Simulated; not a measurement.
Computed results, one entry a study.

### Collinear magnetic orders of FeP

It takes space group Pnma (No. 62, orthorhombic). Conventional cell: a = 5.187 Å, b = 3.093 Å, c = 5.793 Å, α = 90.00°, β = 90.00°, γ = 90.00°. Nearest to Fe lie 6 P at 2.26 to 2.35 Å. Nearest to P lie 6 Fe at 2.26 to 2.35 Å. Farther neighbours are not listed.

```xyz
8
Lattice="5.1870 0.0000 0.0000 0.0000 3.0930 0.0000 0.0000 0.0000 5.7930" Properties=species:S:1:pos:R:3 pbc="T T T"
Fe    5.1611    2.3197    1.1586
Fe    0.0259    0.7732    4.6344
Fe    2.6194    0.7732    4.0551
Fe    2.5676    2.3197    1.7379
P     4.2015    2.3197    3.3020
P     0.9855    0.7732    2.4910
P     3.5790    0.7732    0.4055
P     1.6080    2.3197    5.3875
```

- method: PBE; plane-wave spin-polarised DFT, collinear, PAW, self-consistent single point; PAW set soft_1 (and 2 further levels or steps)
- program: unnamed code
- settings of one run: cutoff 420 eV, 6×10×6 k-mesh, Fermi-Dirac occupations, smearing width 0.05 eV, search for lower states off, start orbitals atoms, PAW set soft 1
- cost: 6 runs, 59 min in all on 4 threads of Arm Neoverse V2, shared host (the runs of this entry)
- notes: Functional: PBE. The cell is a database entry; whether it is the phase that this substance takes at low temperature was not checked, so the results belong to this structure alone. The program’s own search for lower states was off in the run that this rests on. The couplings rank the orders otherwise than the self-consistent runs; why was not tested.
- lowest state found: antiferromagnetic (initial antiferro +−+−)
- largest site moment in that state: 0.718 μB
- net moment a cell in that state: 0 μB
- next state: antiferromagnetic, 2.90 meV a magnetic atom higher

Of the runs that finished, the antiferromagnetic state from the start «antiferro +−+−» lies lowest, with moments up to 0.718 μB, 2.9 meV a magnetic atom below the next, another antiferromagnetic state. A coupling run on the lowest state with moments reads a negative rotation (-2.3 meV a cell at q = (0.00, 0.00, 0.17) of its cell, a point of a coarse mesh), so another order, collinear or not, may lie lower; for orders in the ranking the self-consistent energies outweigh this reading.

[Logs and program files are shortened in this print: banners, set-up blocks, solver, clock and traceback lines can be left out without a mark of their own.]

[Logs are printed without paths, hosts, clocks, repeated set-up lines and the standing remarks that a program may print on its own settings, such as how far it seeks lower states.]

[Hosts, paths, dates, database ids (printed as entryN), source tags and the programs' standing remarks are cut or masked in the printed files.]

[Where a cell is said to come from a database of computed structures, the database is the Materials Project.]
